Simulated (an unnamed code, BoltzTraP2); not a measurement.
# Carriers in HCl, part 2 of 4

How do electrons and holes move in HCl? Find the band edges, their curvature and the transport coefficients against doping.

unnamed code; DFT PBEsol, scalar-relativistic, plane waves, PAW.

So far, gap on the ground-state mesh (eV): step 2 (a first look on a coarse mesh) 5.12; step 3 (relaxing cell and atoms, k-mesh 8×8×8, smearing width 0.02 eV) 5.06. The relaxed cell has a, b, c = 3.929, 3.941, 5.256 Å (conventional setting).

### Step 5. Tight relaxation

The runs that follow take small differences, which need a base closer to rest than an ordinary relaxation gives.

File input.yaml:

```yaml
crystal:
  lattice:
    - [-1.9644075921, 1.9706175419, 2.6281561149]
    - [1.9644075921, -1.9706175419, 2.6281561149]
    - [1.9644075921, 1.9706175419, -2.6281561149]
  atoms:
    - { symbol: H, position: [0.7104031457, 0.7104031457, 0.0] }
    - { symbol: Cl, position: [0.9575968543, 0.9575968543, 0.0] }
kpoints:
  mp_grid: { grid: [8, 8, 8] }
hamiltonian:
  xc: pbesol
scf:
  occupations: { method: fixed }
output:
  forces: true
  stress: true
  eigenvalues: true
relax:
  adjacent_minimum: "off"
  f_tol: 0.001
  max_steps: 60
  cell: { stress_tol: 0.01 }
```

On the command line:

```sh
$ dft run input.yaml --threads 2 --pin off --max-ram 5120MiB --backend cpu --events-out ev --progress --plain --runs-dir out
```

Numbers of over 12 decimals in the logs are rounded to 6 here.

Output:

```text
[...]
Crystal: 2 atoms, lattice volume = 40.695 Å³
Basis set: ecut = 420 eV, 821 PW (Γ), exchange–correlation on 54×54×54 points (8 copies of the dense FFT grid, shifted against one another)
Bands: 8, of which v1, the nominal top of the filled ones, is band 4 counted from 1 (3 counted from 0)
Symmetry: 4 space group operations
[...]
k-points: 95 of 512 (time reversal used)
[...]
P = ⅓ Tr σ = -0.0028 GPa (-0.028 kbar)
--- Band table (eV; the first three rows and the last of 95) ---
[...]
--- Relaxed structure (6 steps of the walk, 6 accepted, 1 SCFs on fresh bases) ---
[...]
cell:  # Å, volume = 40.6193 Å³
    - [-1.957571, 1.957553, 2.649976]
    - [1.957571, -1.957553, 2.649976]
    - [1.957571, 1.957553, -2.649976]
  atoms:
    - { symbol: H, position: [0.711415, 0.711415, 0.0] }
    - { symbol: Cl, position: [0.956585, 0.956585, 0.0] }
[key lines of the parts left out:]
SCF converged after 6 iterations
Free energy (F): -1077.364771 eV
Fermi energy:    -1.627224 eV
```

The job ended after 10 s (2 threads of Arm Neoverse V2, shared host; peak memory 0.33 GiB).

Relaxation path:

```
step  energy less that of the first step (eV)  largest force component (eV/Å)  pressure (GPa)  volume (Å³)
   1                                   0.0000                          0.0031           -0.01        40.70
   2                                   0.0000                          0.0007            0.00        40.69
   3                                  -0.0001                          0.0072            0.01        40.65
   4                                  -0.0001                          0.0030            0.00        40.64
   5                                  -0.0001                          0.0004            0.00        40.63
   6                                  -0.0001                          0.0007            0.00        40.62
  7*                                  -0.0001                          0.0005            0.00        40.62
```

Relaxation steps marked * repeat the geometry before them on a plane-wave basis chosen anew for their cell, so energy and pressure can jump there.

Forces are held to the 4 operations that the run works with; a distortion that breaks them can't arise in this run.

```
     cell as run  before   after  change
           a (Å)   3.827   3.832  +0.1 %
           b (Å)   3.827   3.832  +0.1 %
           c (Å)   3.827   3.832  +0.1 %
           α (°)  118.24  118.56  +0.3 %
           β (°)  118.02  118.57  +0.5 %
           γ (°)   93.27   92.50  -0.8 %
volume (Å³/atom)   20.35   20.31  -0.2 %
```

Final coordinates:

```cif
data_structure
_symmetry_space_group_name_H-M 'P 1'
_symmetry_Int_Tables_number 1
_cell_length_a 3.8323
_cell_length_b 3.8323
_cell_length_c 3.8323
_cell_angle_alpha 118.565
_cell_angle_beta 118.565
_cell_angle_gamma 92.504
_cell_volume 40.62
loop_
_atom_site_label
_atom_site_type_symbol
_atom_site_fract_x
_atom_site_fract_y
_atom_site_fract_z
_atom_site_occupancy
H1 H 0.71141 0.71141 0.00000 1
Cl2 Cl 0.95659 0.95659 0.00000 1
```

This step gave:

- free energy: -1077.3648 eV
- pressure: -0.002841 GPa
- energy per atom: -538.6824 eV
- volume per atom: 20.31 Å³

### Step 6. Bands over the whole zone

A mesh of 16×16×16 points at fixed density shows where the extrema lie and feeds the interpolation.

File input.yaml:

```yaml
crystal:
  lattice:
    - [-1.9575706969, 1.9575530516, 2.6499761913]
    - [1.9575706969, -1.9575530516, 2.6499761913]
    - [1.9575706969, 1.9575530516, -2.6499761913]
  atoms:
    - { symbol: H, position: [0.7114147177, 0.7114147177, 0.0] }
    - { symbol: Cl, position: [0.9565852823, 0.9565852823, 0.0] }
kpoints:
  mp_grid: { grid: [8, 8, 8] }
  band_path:
    path:
      - [[0.0, 0.0, 0.0], [-2.25e-06, 2.25e-06, 0.5], [0.24999775, 0.25000225, 0.25], [-1.13e-06, 0.50000113, 1.13e-06], [0.0, 0.0, 0.0], [0.5, 0.5, -0.5], [0.38642232, 0.61357768, -0.38642232]]
      - [[-0.38642457, 0.38642457, 0.38642457], [0.0, 0.0, 0.0]]
      - [[-2.25e-06, 2.25e-06, 0.5], [-0.27284792, 0.27284792, 0.50000123]]
      - [[0.49999898, 0.50000102, -0.27284566], [0.5, 0.5, -0.5]]
    npoints: 8
hamiltonian:
  xc: pbesol
scf:
  occupations: { method: gaussian, width: 0.01 }
  n_extra_bands: 8
output:
  eigenvalues: true
  boltztrap: { nscf_kmesh: [16, 16, 16] }
checkpoint:
  read: start.run
  write: ck
  compress: false
  write_wavefunctions: false
  write_every: 100000
```

Output:

```text
Warning: 4 symmetry operations that the atoms keep within the bar at which the run's group was sought (crystal.symmetry.tolerance 1.0e-5, or twice it) were not taken beside the 4 unitary ones that the detection took (of a slab, those that keep its plane). If the more symmetric cell is meant, write the vectors of crystal.lattice to more decimals, or, with the positions in fractional coordinates, give it by lengths and [...]
Warning: checkpoint.read: basis.xc_grid differs: saved 2, current 1 (points along each axis for each point of the dense box; where the key is left out runs that use forces, runs that use the stress, dielectric runs by a finite field, finite-displacement phonons, runs of phonons.displacement_patterns under a GGA or a meta-GGA, phonons by method: dfpt, dielectric runs by the response, runs on support functions, runs on [...]
[...]
Crystal: 2 atoms, lattice volume = 40.619 Å³
Basis set: ecut = 420 eV, 821 PW (Γ)
Bands: 12, of which v1, the nominal top of the filled ones, is band 4 counted from 1 (3 counted from 0)
Symmetry: 4 space group operations
[...]
k-points: 95 of 512 (time reversal used)
[...]
SCF iter   2: F=-1077.364772 eV  HF=-1077.364772 eV  |F-HF|=1.51e-10  |Δ(HF+E_count)|=   1.07e-8  Δρ=9.98e-7  dr2=2.67e-10  ethr=6.44e-12  ⟨swp⟩=4.9  Hψ=4345  notcnv=0
SCF 1 converged in 2 iterations: F = -1077.364772 eV  dr2 = 2.67e-10
[...]
NSCF: frozen V_eff on 76 k-points
[...]
SCF converged after 2 iterations
Free energy (F): -1077.364772 eV
[...]
Internal energy: -1077.364772 eV  (E = F + TS)
E sigma→0 (E₀):  -1077.364772 eV
Fermi energy:    0.903399 eV
[...]
--- Band table (eV; the first three rows and the last of 95) ---
  k-point 0: bands = [-15.7505, -5.2689, -1.6272, -1.6272, 3.4340, 8.6017, 10.0216, 10.0218, ... 4 higher]
  k-point 1: bands = [-15.6949, -5.3545, -1.9835, -1.7006, 3.9035, 8.6401, 9.3903, 10.4195, ... 4 higher]
  k-point 2: bands = [-15.5576, -5.5535, -2.6486, -1.8722, 4.5235, 8.3672, 9.0206, 11.3989, ... 4 higher]
  k-point 94: bands = [-15.2480, -6.6246, -2.3580, -2.3580, 3.9321, 7.9616, 10.8424, 14.0875, ... 4 higher]
```

It took 9.4 s on 2 threads; peak memory 0.37 GiB.

Electronic bands along the path, in eV, zero at the Fermi level of the run; v1 is the highest filled band, c1 the lowest empty one:

```
     point     v2     v1    c1    c2
         Γ  -2.53  -2.53  2.53  7.70
   halfway  -3.55  -2.78  3.62  7.46
         X  -4.25  -3.01  3.36  6.49
   halfway  -4.10  -3.22  3.94  6.95
         P  -3.69  -3.69  4.88  7.31
   halfway  -3.62  -3.28  4.81  7.18
         N  -3.57  -2.80  4.62  6.43
   halfway  -3.17  -2.67  3.82  7.07
         Γ  -2.53  -2.53  2.53  7.70
   halfway  -2.91  -2.91  4.57  5.86
         M  -3.26  -3.26  3.03  7.06
   halfway  -3.37  -3.23  3.17  7.23
         S  -3.61  -3.14  3.52  7.54
jump to S0  -3.61  -3.14  3.52  7.54
   halfway  -3.67  -2.69  4.02  7.33
         Γ  -2.53  -2.53  2.53  7.70
 jump to X  -4.25  -3.01  3.36  6.49
   halfway  -4.10  -3.11  3.65  7.00
         R  -3.73  -3.25  3.75  8.30
 jump to G  -3.73  -3.25  3.75  8.30
   halfway  -3.40  -3.27  3.29  7.41
         M  -3.26  -3.26  3.03  7.06
```

The electronic bands as a text plot (rows in eV, shown from -4.3 to 5.9 only; labels by their first letter):

```
    5.6 |                              ++
    5.2 |
    4.8 |            +++++++
    4.4 |           +       +++        ++         +
    4.0 |          +           +      +  +      ++ +        +
    3.5 |   +++++++             +         +    +    ++   +++ ++
    3.1 |  +                     +   +     ++++       +        ++
    2.7 |++                       +++                  ++
    2.3 |
    1.9 |
    1.4 |
    1.0 |
    0.6 |
    0.2 |
   -0.3 |
   -0.7 |
   -1.1 |
   -1.5 |
   -1.9 |
   -2.4 |**                       ***                 ***
   -2.8 | ******          *********  ****        *******
   -3.2 |   *   *****    *    **         ********   **   ********
   -3.6 |    *       *********                ***  *         **
   -4.0 |     *******                            **      ****
         Γ       X   P      N      Γ        M S|S      Γ|X  R|G M
```

The path shows a direct gap of 5.06 eV (valence top at Γ, conduction bottom at Γ).

### Step 7. Effective masses

The curvature is taken from levels at small steps around each extremum, in 13 directions and at two step lengths.

input.yaml, the sections that differ from step 6:

```yaml
kpoints:
  mp_grid: { grid: [8, 8, 8] }
output:
  eigenvalues: true
  eigenstates:
    kpoints:
      - [0.0, 0.0, 0.0]
      - [-0.002492456, 0.002492456, 0.002492456]
      - [0.002492434, -0.002492434, 0.002492434]
      - [0.003374054, 0.003374054, -0.003374054]
      - [-1.6e-08, 1.6e-08, 0.00352485]
      - [-0.00352485, 0.00352485, 1.6e-08]
      - [0.000623384, 0.00414825, -0.000623384]
      - [-0.00414825, -0.000623384, 0.00414825]
      [... 204 more points cut here ...]
# crystal, hamiltonian, scf, checkpoint: as in step 6
```

Output:

```text
[...]
Crystal: 2 atoms, lattice volume = 40.619 Å³
Basis set: ecut = 420 eV, 821 PW (Γ)
Bands: 12, of which v1, the nominal top of the filled ones, is band 4 counted from 1 (3 counted from 0)
Symmetry: 4 space group operations
[...]
k-points: 95 of 512 (time reversal used)
[...]
SCF iter   2: F=-1077.364772 eV  HF=-1077.364772 eV  |F-HF|=1.51e-10  |Δ(HF+E_count)|=   1.07e-8  Δρ=9.98e-7  dr2=2.67e-10  ethr=6.44e-12  ⟨swp⟩=4.9  Hψ=4345  notcnv=0
SCF 1 converged in 2 iterations: F = -1077.364772 eV  dr2 = 2.67e-10
[...]
SCF converged after 2 iterations
Free energy (F): -1077.364772 eV
[...]
Internal energy: -1077.364772 eV  (E = F + TS)
E sigma→0 (E₀):  -1077.364772 eV
Fermi energy:    0.903399 eV
[...]
--- Band table (eV; the first three rows and the last of 95) ---
  k-point 0: bands = [-15.7505, -5.2689, -1.6272, -1.6272, 3.4340, 8.6017, 10.0216, 10.0218, ... 4 higher]
  k-point 1: bands = [-15.6949, -5.3545, -1.9835, -1.7006, 3.9035, 8.6401, 9.3903, 10.4195, ... 4 higher]
  k-point 2: bands = [-15.5576, -5.5535, -2.6486, -1.8722, 4.5235, 8.3672, 9.0206, 11.3989, ... 4 higher]
  k-point 94: bands = [-15.2480, -6.6246, -2.3580, -2.3580, 3.9321, 7.9616, 10.8424, 14.0875, ... 4 higher]
```

Elapsed: 4.2 s, on 2 threads; peak memory 0.31 GiB.

Numbers from this step:

```
gap                             : 5.061 eV
least direct gap at the extrema : 5.061 eV
```

Principal masses from central differences at 0.008 and 0.03 1/Å; none where several bands meet, where no mass tensor could be fitted or where the gap at the point is too small for a parabola. Band extrema:

```
      band  point    k1    k2    k3  valleys in the zone  degeneracy  E - E_VBM (eV)  direct gap there (eV)  m1 (m_e)  m2 (m_e)  m3 (m_e)  DOS mass of one valley (m_e)  conductivity mass (m_e)  non-parabolicity (1/eV)
conduction      Γ     0     0     0                    1           1           5.061                  5.061     0.437     0.547     0.547                         0.508                    0.505                        -
conduction      M  -0.5  -0.5  -0.5                    1           1           5.559                   6.29     0.615     0.856     0.856                         0.767                    0.757                        -
conduction      X     0     0  -0.5                    2           1           5.887                  6.362     0.537     0.979      1.42                         0.907                    0.836                        -
   valence      Γ     0     0     0                    1           2               0                  5.061         -         -         -                             -                        -                        -
```

Cartesian directions of the cell; blank where a level close by bends the branch within the step. Directional masses, by row:

```
      band  point  branch from the edge  offset from the edge (eV)  m along 100 (m_e)  m along 010 (m_e)  m along 001 (m_e)  m along 110 (m_e)  m along 101 (m_e)  m along 011 (m_e)  m along 111 (m_e)
conduction      Γ                     1                          0              0.547              0.547              0.437              0.547              0.486              0.486              0.505
conduction      M                     1                          0              0.857              0.857              0.614              0.855              0.715              0.715              0.758
conduction      X                     1                          0               1.16               1.16              0.537               1.42              0.734              0.734              0.917
   valence      Γ                     1                          0                  -                  -                2.7                  -                  -                  -                  -
   valence      Γ                     2                          0              0.663              0.665                2.7              0.744               1.06               1.07              0.983
```

Band alignment, in eV, zero at the valence-band maximum:

```
              energy (eV)
conduction Γ         5.06
conduction M         5.56
conduction X         5.89
   valence Γ         0.00
   valence Γ         0.00
```

The refined gap is 5.061 eV, within a few meV of the value on the ground-state mesh.

(Part 2 of 4 ends here.)

[Launcher and loader lines and one remark on files are left out of these logs.]

[Logs are printed without paths, hosts, clocks, repeated set-up lines and the standing remarks that a program may print on its own settings, such as how far it seeks lower states.]

[Hosts, paths, dates, database ids (printed as entryN), source tags and the programs' standing remarks are cut or masked in the printed files.]
